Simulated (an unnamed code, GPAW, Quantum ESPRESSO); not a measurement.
**Monolayer T-VSe2: surface electronic structure**

How far below the vacuum do the levels of monolayer T-VSe2 lie, and where along the normal do they sit? The plain 1×1 cell leaves out the charge-density wave that the real sheet forms.

Program: unnamed code, Quantum ESPRESSO 7.5 and GPAW 26.7.0. Level of theory: DFT, LDA, plane-wave PAW, default files, scalar-relativistic, in the first sound run; inputs show where later runs differ. Results are calculated unless marked as measured.

The database entry behind the starting cell differs from later determinations by our own check (c about 0.5 % long), so it need not match the best structure at ambient conditions.

## 1. The starting structure

The structure is trigonal, space group P-3m1 (No. 164). Conventional cell: a = 3.355 Å, b = 3.355 Å, c = 6.134 Å, α = 90.00°, β = 90.00°, γ = 120.00°. Se has 3 V at 2.47 Å nearest. Nearest to V lie 6 Se at 2.47 Å. Farther neighbours and most contacts between anions are not listed.

## 2. The crystal that the slab is cut from

The crystal itself, as given and without relaxation, is the reference for what the surface changes.

Input file input.yaml:

```yaml
crystal:
  lattice:
    - [3.355, 0.0, 0.0]
    - [-1.6775, 2.9055152297, 0.0]
    - [0.0, 0.0, 6.134]
  atoms:
    - { symbol: Se, position: [0.6666666667, 0.3333333333, 0.75] }
    - { symbol: Se, position: [0.3333333333, 0.6666666667, 0.25] }
    - { symbol: V, position: [0.0, 0.0, 0.0], spin: 2.0 }
magnetization:
  spin_polarized: true
kpoints:
  mp_grid: { grid: [12, 12, 6] }
scf:
  occupations: { method: fermi_dirac, width: 0.02 }
  n_extra_bands: 12
hamiltonian:
  xc: lda
  pseudopotentials: { kind: paw }
output:
  forces: true
  stress: true
  efg: { contact_densities: true }
  dos:
    projected: true
    de: 0.05
    e_range: [-30, 12]
    nscf_kmesh: { grid: [12, 12, 8] }
```

Launch:

```console
$ dft run input.yaml --threads 4 --pin off --max-ram 12288MiB --backend cpu --events-out ev --progress --plain --runs-dir out
```

Numbers of over 12 decimals in the logs are rounded to 6 here.

The log of the run:

```text
scf.n_extra_bands = 12 over 23 filled bands (N_el = 45.0): the run solves 35 bands
Engine: dft, x86_64-unknown-linux-gnu
Pseudopotentials: kind: paw
Pseudopotential: Se, paw, valence charge 16, recommended cutoff 420 eV (normal), Se.paw
Pseudopotential: V, paw, valence charge 13, recommended cutoff 420 eV (normal), V.paw
Functional definition: SPW92
  exchange = slater_x
  correlation = pw_c
Crystal: 3 atoms, lattice volume = 59.794 Å³
Basis set: ecut = 420 eV, 1185 PW (Γ)
Bands: 35, of which v1, the nominal top of the filled ones, is band 23 counted from 1 (22 counted from 0)
Symmetry: 12 space group operations
Space group: P-3m1 (ITA 164), of the structure as read, at distance tolerance 3.9e-5 Å
Magnetic group: BNS 164.85 (UNI 1315), of the structure as read, at distance tolerance 3.9e-5 Å
k-points: 100 of 864
Non-local potential: Se, projectors of the file, l = 0: 2, l = 1: 2, l = 2: 3, l = 3: 1
Non-local potential: V, projectors of the file, l = 0: 3, l = 1: 2, l = 2: 3, l = 3: 1
PAW form: soft (Blöchl's): semilocal exchange-correlation on the pseudo side does not see the compensation charge
PAW frozen core: Se, regenerated for the run's functional, and the local potential with it (the file was generated under x = pbe(κ = 0.804, μ = 0.219515), c = pbe(β = 0.066725))
PAW frozen core: V, regenerated for the run's functional, and the local potential with it (the file was generated under x = pbe(κ = 0.804, μ = 0.219515), c = pbe(β = 0.066725))
PAW one-centre angular grid: Se, 590 points (default); XC on 64 Gauss nodes
PAW one-centre angular grid: V, 590 points (default); XC on 64 Gauss nodes
Initial density: superposition of atomic densities (chi_scale 0.1, normalization cell, long waves kept (reshape's long-wave potential 0.07 eV rms))
Starting moments: Σ|m| = 2 μB on 1 of 3 sites
Initial wavefunctions: pseudopotential atomic-orbital guess
Functional: x = slater, c = lda
SCF iter   1: F=—  HF=-13629.978610 eV  |F-HF|=—  |Δ(HF+E_count)|=         —  Δρ=6.29e-2 (↑4.82e-2 ↓6.29e-2)  dr2=5.37e0  dr2_m=1.41e0  M=0.525 μB ∫|m|=0.620 μB  β_m=0.30  ethr=3.10e-3  ⟨swp⟩=5.7  Hψ=28678  notcnv=0  defer=18
Mixer restart at iter 1: flushing history
preconditioner: auto → Kerker (q_TF=auto, 2.602 Å⁻¹)  [metal: Δε(μ)=0.028 eV  Ē_g=12.320 eV  σ=0.020 eV  W_gap=0.34  n_scr=22 (ndim 8)  ℏωp=19.8 eV  f_vac=0.018  D(μ)=1.61/eV (n_scr^D=10)]
spin=Collinear: Kerker preconditioning applied to the charge; magnetization (m = ρ↑ − ρ↓) channel mixes plain (no charge-response kernel on spin).
SCF iter   2: F=—  HF=-13629.818407 eV  |F-HF|=—  |Δ(HF+E_count)|=   1.60e-1  Δρ=4.76e-2 (↑3.24e-2 ↓4.76e-2)  dr2=4.28e0  dr2_m=6.87e-1  M=0.518 μB ∫|m|=0.623 μB  β_m=0.65  ethr=3.10e-3  ⟨swp⟩=2.0  Hψ=9594  notcnv=0  defer=1403
SCF iter   3: F=—  HF=-13629.036821 eV  |F-HF|=—  |Δ(HF+E_count)|=   7.82e-1  Δρ=9.84e-3 (↑9.84e-3 ↓7.75e-3)  dr2=4.68e-1  dr2_m=3.06e-3  M=0.360 μB ∫|m|=0.449 μB  β_m=0.67  ethr=3.10e-3  ⟨swp⟩=2.7  Hψ=9598  notcnv=0  defer=1409
SCF iter   4: F=—  HF=-13629.033228 eV  |F-HF|=—  |Δ(HF+E_count)|=   3.59e-3  Δρ=5.50e-3 (↑5.23e-3 ↓5.50e-3)  dr2=1.19e-1  dr2_m=3.12e-4  M=0.319 μB ∫|m|=0.396 μB  β_m=0.84  ethr=1.04e-3  ⟨swp⟩=2.5  Hψ=9885  notcnv=0  defer=1502
SCF iter   5: F=—  HF=-13629.102259 eV  |F-HF|=—  |Δ(HF+E_count)|=   6.90e-2  Δρ=2.77e-3 (↑2.77e-3 ↓2.64e-3)  dr2=2.96e-2  dr2_m=5.09e-6  M=0.326 μB ∫|m|=0.398 μB  β_m=0.92  ethr=2.64e-4  ⟨swp⟩=2.1  Hψ=8991  notcnv=0  defer=1502
SCF iter   6: F=—  HF=-13629.093758 eV  |F-HF|=—  |Δ(HF+E_count)|=   8.50e-3  Δρ=3.76e-3 (↑3.76e-3 ↓2.44e-3)  dr2=3.80e-2  dr2_m=2.85e-4  M=0.356 μB ∫|m|=0.432 μB  β_m=0.96  ethr=6.58e-5  ⟨swp⟩=2.8  Hψ=12943  notcnv=0  defer=1523
SCF iter   7: F=—  HF=-13629.095900 eV  |F-HF|=—  |Δ(HF+E_count)|=   2.14e-3  Δρ=2.02e-3 (↑2.02e-3 ↓5.62e-4)  dr2=4.47e-3  dr2_m=7.89e-4  M=0.364 μB ∫|m|=0.441 μB  β_m=0.98  ethr=6.58e-5  ⟨swp⟩=2.0  Hψ=8188  notcnv=0  defer=1525
SCF iter   8: F=—  HF=-13629.095749 eV  |F-HF|=—  |Δ(HF+E_count)|=   1.51e-4  Δρ=1.78e-3 (↑1.78e-3 ↓3.05e-4)  dr2=4.02e-3  dr2_m=3.78e-4  M=0.372 μB ∫|m|=0.453 μB  β_m=0.98  ethr=9.93e-6  ⟨swp⟩=2.1  Hψ=9522  notcnv=0  defer=1525
SCF iter   9: F=—  HF=-13629.095377 eV  |F-HF|=—  |Δ(HF+E_count)|=   3.72e-4  Δρ=3.77e-4 (↑3.77e-4 ↓8.83e-5)  dr2=2.42e-4  dr2_m=1.44e-5  M=0.376 μB ∫|m|=0.459 μB  β_m=0.99  ethr=8.93e-6  ⟨swp⟩=2.0  Hψ=7962  notcnv=0  defer=1525
SCF iter  10: F=—  HF=-13629.095353 eV  |F-HF|=—  |Δ(HF+E_count)|=   2.37e-5  Δρ=1.46e-4 (↑1.46e-4 ↓1.33e-4)  dr2=4.52e-7  dr2_m=1.06e-5  M=0.379 μB ∫|m|=0.464 μB  β_m=1.00  ethr=5.37e-7  ⟨swp⟩=2.2  Hψ=11165  notcnv=0  defer=1525
SCF iter  11: F=—  HF=-13629.095351 eV  |F-HF|=—  |Δ(HF+E_count)|=   1.57e-6  Δρ=6.03e-5 (↑3.73e-5 ↓6.03e-5)  dr2=8.55e-7  dr2_m=1.27e-6  M=0.382 μB ∫|m|=0.467 μB  β_m=1.00  ethr=1.00e-9  ⟨swp⟩=2.0  Hψ=10634  notcnv=0  defer=1525
SCF iter  12: F=—  HF=-13629.095351 eV  |F-HF|=—  |Δ(HF+E_count)|=   7.80e-8  Δρ=1.80e-5 (↑1.80e-5 ↓1.64e-5)  dr2=2.17e-8  dr2_m=1.59e-7  M=0.383 μB ∫|m|=0.468 μB  β_m=1.00  ethr=1.00e-9  ⟨swp⟩=2.2  Hψ=8739  notcnv=0  defer=1525
SCF iter  13: F=—  HF=-13629.095351 eV  |F-HF|=—  |Δ(HF+E_count)|=   2.53e-8  Δρ=5.25e-6 (↑2.48e-6 ↓5.25e-6)  dr2=5.20e-8  dr2_m=1.37e-9  M=0.384 μB ∫|m|=0.469 μB  β_m=1.00  ethr=4.81e-11  ⟨swp⟩=2.0  Hψ=10425  notcnv=0  defer=1525
SCF iter  14: F=—  HF=-13629.095351 eV  |F-HF|=—  |Δ(HF+E_count)|=   2.92e-9  Δρ=6.13e-6 (↑6.13e-6 ↓5.03e-6)  dr2=1.43e-9  dr2_m=1.69e-8  M=0.384 μB ∫|m|=0.469 μB  β_m=0.95  ethr=4.81e-11  ⟨swp⟩=2.0  Hψ=9416  notcnv=0  defer=1525
SCF iter  15: F=—  HF=-13629.095351 eV  |F-HF|=—  |Δ(HF+E_count)|=   3.03e-9  Δρ=1.23e-7 (↑1.23e-7 ↓1.20e-7)  dr2=3.86e-11  dr2_m=3.23e-13  M=0.383 μB ∫|m|=0.469 μB  β_m=0.98  ethr=3.17e-12  ⟨swp⟩=2.0  Hψ=11322  notcnv=0  defer=1525
SCF iter  16: F=-13629.095351 eV  HF=-13629.095351 eV  |F-HF|=1.51e-10  |Δ(HF+E_count)|=  1.09e-11  Δρ=2.00e-7 (↑1.96e-7 ↓2.00e-7)  dr2=1.64e-10  dr2_m=1.60e-14  M=0.383 μB ∫|m|=0.469 μB  ethr=1.00e-12  ⟨swp⟩=7.0  Hψ=31527  notcnv=0
SCF 1 converged in 16 iterations: F = -13629.095351 eV  dr2 = 1.64e-10
  greatest PAW one-centre occupation: 1.000 electrons in one spin orbital (limit 2), on the Se atom at site 1 (counted from 0), in its partial waves of l = 2
NSCF: frozen V_eff on 131 k-points
SCF converged after 16 iterations
Magnetization: 0.3834 μB (22.6917 up, 22.3083 down)
Absolute magnetization: 0.4679 μB (∫|ρ↑−ρ↓|, with the PAW one-centre terms)
Spin contamination: 0.0059 ħ² per cell (⟨S²⟩ above its minimum at these occupations)
Per-site moments (μB) at R_I (Å): [(-0.012793, 1.019103), (-0.012793, 1.019103), (0.352009, 1.019103)]
Free energy (F): -13629.095351 eV
Harris-Foulkes:  -13629.095351 eV  (|F-HF|=1.51e-10)
Internal energy: -13629.092139 eV  (E = F + TS)
E sigma→0 (E₀):  -13629.093745 eV
Entropy (-TS):   -0.003212 eV (-1.071 meV/atom)
Fermi energy:    10.491904 eV
--- Per-component energies (eV) ---
  E_band       = -931.183743
  E_kinetic    = 574.298867
  E_local      = -6076.970523  (includes V_loc(G=0)·N_el)
  E_nonlocal   = -1218.892232
  E_hartree    = 2962.243721
  E_xc         = -337.035880
  E_vxc        = -362.507803  (∫ρ·V_xc dr)
  E_paw        = -4715.471394  (= ΣΔE_a)
  E_vpaw       = 228.401824  (= ΣTr[D̂ρ^β])
  E_aug_tail   = -0.000894  (compensation charges beyond the density's cutoff)
  E_ewald      = -4822.044678
  E_core_change = 4.780874  (= ΣΔE_core)
  E_smearing   = -0.003212  (= −TS)
  E_closure    = -0.000000  (closes the sum)
  Σ components = -13629.095351   (vs F -13629.095351, Δ=0.00e0)
--- Forces (eV/Å), atoms counted from 1 ---
  atom   1  Se    -0.00000000    -0.00000000     0.08499024
  atom   2  Se     0.00000000     0.00000000    -0.08499024
  atom   3  V      0.00000000     0.00000000     0.00000000
  max |Σ_I F_I| component: 5.78e-19 eV/Å
--- Stress (GPa, compression-positive) ---
       -5.864197       0.000000       0.000000
        0.000000      -5.864197       0.000000
       -0.000000       0.000000      -2.580670
  P = ⅓ Tr σ = -4.7697 GPa (-47.697 kbar)
--- PAW observables at the nuclei: V_zz in 10²¹ V/m², potentials from the cell's mean, atoms counted from 1 ---
  atom   1  Se V_zz =    -9.138607   η = 0.0000   by run symmetry: allowed
            electrostatic potential = -4712.000528 V   contact ρ = 261633.279714 e/Å³   contact ρ_s (e/Å³): all electrons +0.212094, valence +0.223969
  atom   2  Se V_zz =    -9.138607   η = 0.0000   by run symmetry: allowed
            electrostatic potential = -4712.000528 V   contact ρ = 261633.279714 e/Å³   contact ρ_s (e/Å³): all electrons +0.212094, valence +0.223969
  atom   3  V  V_zz =    -5.014662   η = 0.0000   by run symmetry: allowed
            electrostatic potential = -2690.779779 V   contact ρ = 65590.968338 e/Å³   contact ρ_s (e/Å³): all electrons -0.056713, valence +0.588334
--- Band table (eV; the first three rows and the last of 200) ---
  k-point 0 ↑: bands = [... 19 lower, 10.1803, 10.1969, 10.1969, 10.2006, 11.3263, 11.3263, 13.6914, 13.6914, ... 8 higher]
  k-point 1 ↑: bands = [... 19 lower, 9.2690, 10.1951, 10.1951, 10.6949, 11.2831, 11.2831, 13.7536, 13.7536, ... 8 higher]
  k-point 2 ↑: bands = [... 19 lower, 8.1298, 10.1916, 10.1916, 10.8941, 11.2011, 11.2011, 13.8747, 13.8747, ... 8 higher]
  k-point 99 ↓: bands = [... 19 lower, 6.9107, 8.0074, 8.0074, 11.2966, 11.2966, 11.3166, 13.5177, 13.5177, ... 8 higher]
```

Run time: 9.6 s. Hardware: 4 threads of Intel Xeon Platinum 8488C (Sapphire Rapids), shared host; peak memory 0.71 GiB.

This step gave:

| Quantity | Value |
| --- | --- |
| free energy | -13629.0954 eV |
| energy at zero smearing | -13629.0937 eV |
| smearing term TS | 0.003212 eV |
| Fermi energy | 10.49 eV |
| magnetization | 0.3834 μB |
| absolute magnetization | 0.4679 μB |
| site moments | -0.01279, -0.01279, 0.3520 μB |
| symmetry operations | 12 |
| pressure | -4.770 GPa |
| zero of energy | Fermi level |
| share of occupied states in no projected shell | 0.0102 of the occupied states in the window |
| DOS at the Fermi level | 2.411 states/eV/cell |

The spectra weight each projected shell by its atomic cross section (Dirac–Hartree–Slater) and angular factor, for unpolarised light with the analyser at 90° from the beam. Broadening, on top of any smearing of the DOS itself: a Gaussian of 0.6 eV and a Lorentzian of 0.05 eV plus 0.08 times the binding energy (full widths), Fermi edge at 20 K. Curves are cut 10 eV under the photon energy, above any shell that the free atom's threshold puts out of reach, or at the lower edge of the window: 11.2 eV at 21.2 eV, 16.1 eV at 150 eV, 16.1 eV at 1486.7 eV and 16.1 eV at 9251.7 eV. Dipole terms alone, which is rough above 3 keV; no background, satellites or final-state effects.

Share of each shell in the spectrum's area (%), by photon energy:

```tsv
shell	21.2 eV	150 eV	1486.7 eV	9251.7 eV
Se 4s	0.0	14.1	39.2	70.5
Se 4p	76.7	14.7	55.1	27.9
V 4s	0.1	0.6	1.2	1.5
V 3d	23.2	70.5	4.3	0.2
```

At this lattice the functional leaves a pressure of -4.8 GPa, which narrows the bands against the functional's own equilibrium. At the Fermi level the DOS is 2.41 states/eV a cell, and on the broadened curves V 3d holds 77 % of the total there.

## 3. Relaxing the atoms

System of this step: VSe2. The cell holds 3 atoms: 2 Se and 1 V. Cell: a = 3.355 Å, b = 3.355 Å, c = 18.067 Å, α = 90.0°, β = 90.0°, γ = 120.0°. It derives from VSe2. How the cell was made: sheets cut from a layered crystal; 1 sheet. Regions: L1, 1 atom (1 Se); L2, 1 atom (1 V); L3, 1 atom (1 Se). Vacuum lies along c.

The cut or typed positions aren't at rest, and spectra shift with geometry, so the relaxation comes first. A dispersion term is on. Its parameters are those fitted for PBE, a rough choice beside LDA, which binds strongly by itself.

Input file input.yaml:

```yaml
crystal:
  lattice:
    - [3.355, 0.0, 0.0]
    - [-1.6775, 2.90551523, 0.0]
    - [0.0, 0.0, 18.067]
  atoms:
    - { symbol: Se, position: [0.333333333, 0.666666667, 0.584878508] }
    - { symbol: V, position: [0.0, 0.0, 0.5], spin: 2.0 }
    - { symbol: Se, position: [0.666666667, 0.333333333, 0.415121492] }
magnetization:
  spin_polarized: true
kpoints:
  mp_grid: { grid: [6, 6, 1] }
scf:
  occupations: { method: fermi_dirac, width: 0.02 }
  n_extra_bands: 8
hamiltonian:
  xc: lda
  pseudopotentials: { kind: paw }
  dispersion: d3bj
output:
  forces: true
  write_potential: true
  volumetric_format: []
relax:
  f_tol: 0.03
  max_steps: 45
```

The log of the run:

```text
Warning: the engine holds no damping parameters fitted to this dispersion correction and functional, so the run takes those fitted to pbe (hamiltonian.dispersion, under Limitations)
[...]
Crystal: 3 atoms, lattice volume = 176.117 Å³
Basis set: ecut = 420 eV, 3493 PW (Γ)
Bands: 31, of which v1, the nominal top of the filled ones, is band 23 counted from 1 (22 counted from 0)
Symmetry: 12 space group operations
[...]
k-points: 7 of 36
[...]
Starting moments: Σ|m| = 2 μB on 1 of 3 sites
[...]
SCF iter   1: F=—  HF=-13630.149535 eV  |F-HF|=—  |Δ(HF+E_count)|=         —  Δρ=2.40e-2 (↑2.40e-2 ↓1.25e-2)  dr2=1.64e0  dr2_m=2.86e-1  M=1.109 μB ∫|m|=1.689 μB  β_m=0.30  ethr=3.10e-3  ⟨swp⟩=8.4  Hψ=2073  notcnv=0
[...]
spin=Collinear: Resta preconditioning applied to the charge; magnetization (m = ρ↑ − ρ↓) channel mixes plain (no charge-response kernel on spin).
SCF iter   2: F=—  HF=-13629.515754 eV  |F-HF|=—  |Δ(HF+E_count)|=   6.34e-1  Δρ=1.04e-2 (↑1.04e-2 ↓1.03e-2)  dr2=5.13e-1  dr2_m=1.17e-1  M=1.104 μB ∫|m|=1.697 μB  β_m=0.41  ethr=3.10e-3  ⟨swp⟩=2.1  Hψ=687  notcnv=0  defer=35
[...]
SCF iter  11: F=-13629.883866 eV  HF=-13629.883866 eV  |F-HF|=1.33e-8  |Δ(HF+E_count)|=   3.06e-9  Δρ=1.18e-6 (↑7.80e-7 ↓1.18e-6)  dr2=1.47e-8  dr2_m=1.05e-10  M=0.608 μB ∫|m|=0.760 μB  ethr=2.09e-10  ⟨swp⟩=7.0  Hψ=2241  notcnv=0
SCF 1 converged in 11 iterations: F = -13629.883866 eV  dr2 = 1.47e-8
[...]
relax step   1: F+E_penalty+E_count = -13629.88386598 eV  Δ(F+E_penalty+E_count) = +0.000e0 eV  max|allowed force component| = 2.356e-1 eV/Å  Δτ_max = 0.0000 Å  (11 SCF iters, dr2 threshold 2.25e-5 eV, accepted)
[...]
Starting moments: Σ|m| = 2 μB on 1 of 3 sites; this step starts from the density that it was given
[...]
iter 1 solved again at ethr=2.73e-6 eV; its pass at ethr=3.10e-3 eV (dr2=1.23e-3 eV) is discarded
[...]
SCF iter   7: F=-13629.887387 eV  HF=-13629.887387 eV  |F-HF|=2.64e-7  |Δ(HF+E_count)|=   2.66e-7  Δρ=4.92e-6 (↑4.92e-6 ↓4.33e-6)  dr2=2.78e-7  dr2_m=2.14e-10  M=0.604 μB ∫|m|=0.744 μB  ethr=8.61e-10  ⟨swp⟩=7.9  Hψ=2683  notcnv=0
SCF 2 converged in 7 iterations: F = -13629.887387 eV  dr2 = 2.78e-7
relax step   2: F+E_penalty+E_count = -13629.88738697 eV  Δ(F+E_penalty+E_count) = -3.521e-3 eV  max|allowed force component| = 1.022e-1 eV/Å  Δτ_max = 0.0259 Å  (7 SCF iters, dr2 threshold 3.47e-6 eV, accepted)
SCF iter   1: F=—  HF=-13629.888181 eV  |F-HF|=—  |Δ(HF+E_count)|=         —  Δρ=2.02e-4 (↑2.02e-4 ↓1.06e-4)  dr2=1.08e-4  dr2_m=1.04e-5  M=0.606 μB ∫|m|=0.749 μB  β_m=0.65  ethr=2.28e-6  ⟨swp⟩=3.6  Hψ=1093  notcnv=0  defer=51
[...]
SCF iter   7: F=-13629.888175 eV  HF=-13629.888175 eV  |F-HF|=4.56e-8  |Δ(HF+E_count)|=   2.97e-8  Δρ=2.12e-6 (↑2.12e-6 ↓1.79e-6)  dr2=4.87e-8  dr2_m=4.90e-11  M=0.606 μB ∫|m|=0.750 μB  ethr=7.45e-11  ⟨swp⟩=6.6  Hψ=2509  notcnv=0
SCF 3 converged in 7 iterations: F = -13629.888175 eV  dr2 = 4.87e-8
relax step   3: F+E_penalty+E_count = -13629.88817481 eV  Δ(F+E_penalty+E_count) = -7.878e-4 eV  max|allowed force component| = 9.689e-4 eV/Å  Δτ_max = 0.0077 Å  (7 SCF iters, accepted)
NSCF: frozen V_eff on 7 k-points
the band table was solved once a step of the walk had ended and its energy, with any forces and stress, was formed, with the checks that follow a solve (2729 applications of the Hamiltonian). They found nothing against the state; the energy, forces and stress were not computed again (output.eigenvalues in the input reference)
WARN: The output density's exchange-correlation potential varies sharply where the density is thin. Do not read a vacuum level from v_tot or v_xc, or from such a field of the output density. On a cell that repeats whose density bears no net charge and no dipole along the vacuum's axis use v_es (v_loc + v_h of the components); under efield.dipole_correction with no amplitude use v_es + v_field, which holds any externa [...]
SCF converged after 7 iterations
Magnetization: 0.6064 μB (22.8032 up, 22.1968 down)
Absolute magnetization: 0.7479 μB (∫|ρ↑−ρ↓|, with the PAW one-centre terms)
[...]
Per-site moments (μB) at R_I (Å): [(-0.022078, 1.014436), (0.559619, 1.014436), (-0.022078, 1.014436)]
Free energy (F): -13629.888175 eV
[...]
Internal energy: -13629.883366 eV  (E = F + TS)
E sigma→0 (E₀):  -13629.885770 eV
Entropy (-TS):   -0.004809 eV (-1.603 meV/atom)
Fermi energy:    0.075321 eV
[...]
--- Forces (eV/Å), atoms counted from 1 ---
  atom   1  Se    -0.00000000    -0.00000000     0.00096886
  atom   2  V      0.00000000     0.00000000     0.00000000
  atom   3  Se    -0.00000000     0.00000000    -0.00096886
  max |Σ_I F_I| component: 4.63e-18 eV/Å
--- Band table (eV; the first three rows and the last of 14) ---
  k-point 0 ↑: bands = [... 19 lower, -1.8065, -0.3595, -0.3595, -0.0302, 0.8282, 0.8282, 3.4405, 3.4405, ... 4 higher]
  k-point 1 ↑: bands = [... 19 lower, -1.8861, -1.1897, -0.9133, -0.2789, 0.7952, 1.0736, 2.2288, 3.1533, ... 4 higher]
  k-point 2 ↑: bands = [... 19 lower, -2.5466, -1.7554, -1.1860, -0.6758, 0.7788, 0.9118, 2.5555, 3.0787, ... 4 higher]
  k-point 6 ↓: bands = [... 19 lower, -3.1658, -2.5466, -2.5466, 0.9567, 1.1544, 1.1544, 2.7103, 2.7103, ... 4 higher]
--- Relaxed structure (3 steps of the walk, 3 accepted, 0 SCFs on fresh bases) ---
  F+E_penalty+E_count = -13629.88817481 eV   max|allowed force component| = 9.689e-4 eV/Å
  atoms:
    - { symbol: Se, position: [0.333333, 0.666667, 0.583866] }
    - { symbol: V, position: [0, 0, 0.5] }
    - { symbol: Se, position: [0.666667, 0.333333, 0.416134] }
```

Elapsed: 4.4 s, on 4 threads; peak memory 0.55 GiB; 14 s of CPU time.

The steps of the relaxation:

```tsv
step	energy less that of the first step (eV)	largest force component (eV/Å)
1	0.0000	0.2356
2	-0.0035	0.1022
3	-0.0043	0.0010
```

Forces are held to the 12 operations that the run works with; a distortion that breaks them can't arise in this run.

The atoms that moved most (Å):

```tsv
atom	dx	dy	dz	length
Se3	0.000	0.000	0.018	0.018
Se1	0.000	0.000	-0.018	0.018
```

Final coordinates:

```xyz
3
Lattice="3.3550 0.0000 0.0000 -1.6775 2.9055 0.0000 0.0000 0.0000 18.0670" Properties=species:S:1:pos:R:3
Se    0.0000    1.9370   10.5487
V     0.0000    0.0000    9.0335
Se    1.6775    0.9685    7.5183
```

Numbers from this step:

```
free energy               : -13629.8882 eV
energy at zero smearing   : -13629.8858 eV
smearing term TS          : 0.004809 eV
Fermi energy              : 0.07532 eV
magnetization             : 0.6064 μB
absolute magnetization    : 0.7479 μB
site moments              : -0.02208, 0.5596, -0.02208 μB
work function, upper face : 5.296 eV
work function, lower face : 5.296 eV
```

The relaxation ends 1.4 meV an atom lower, with a largest force component of 9.7e-4 eV/Å.

(Continued in part 2 of 8.)

[Logs are printed without paths, hosts, clocks, repeated set-up lines and the standing remarks that a program may print on its own settings, such as how far it seeks lower states.]

[Hosts, paths, dates, database ids (printed as entryN), source tags and the programs' standing remarks are cut or masked in the printed files.]

[Maps of the electrostatic potential energy from the unnamed code leave out the sawtooth potential of an applied field or a dipole correction, so their vacuum need not be flat; work functions include it.]
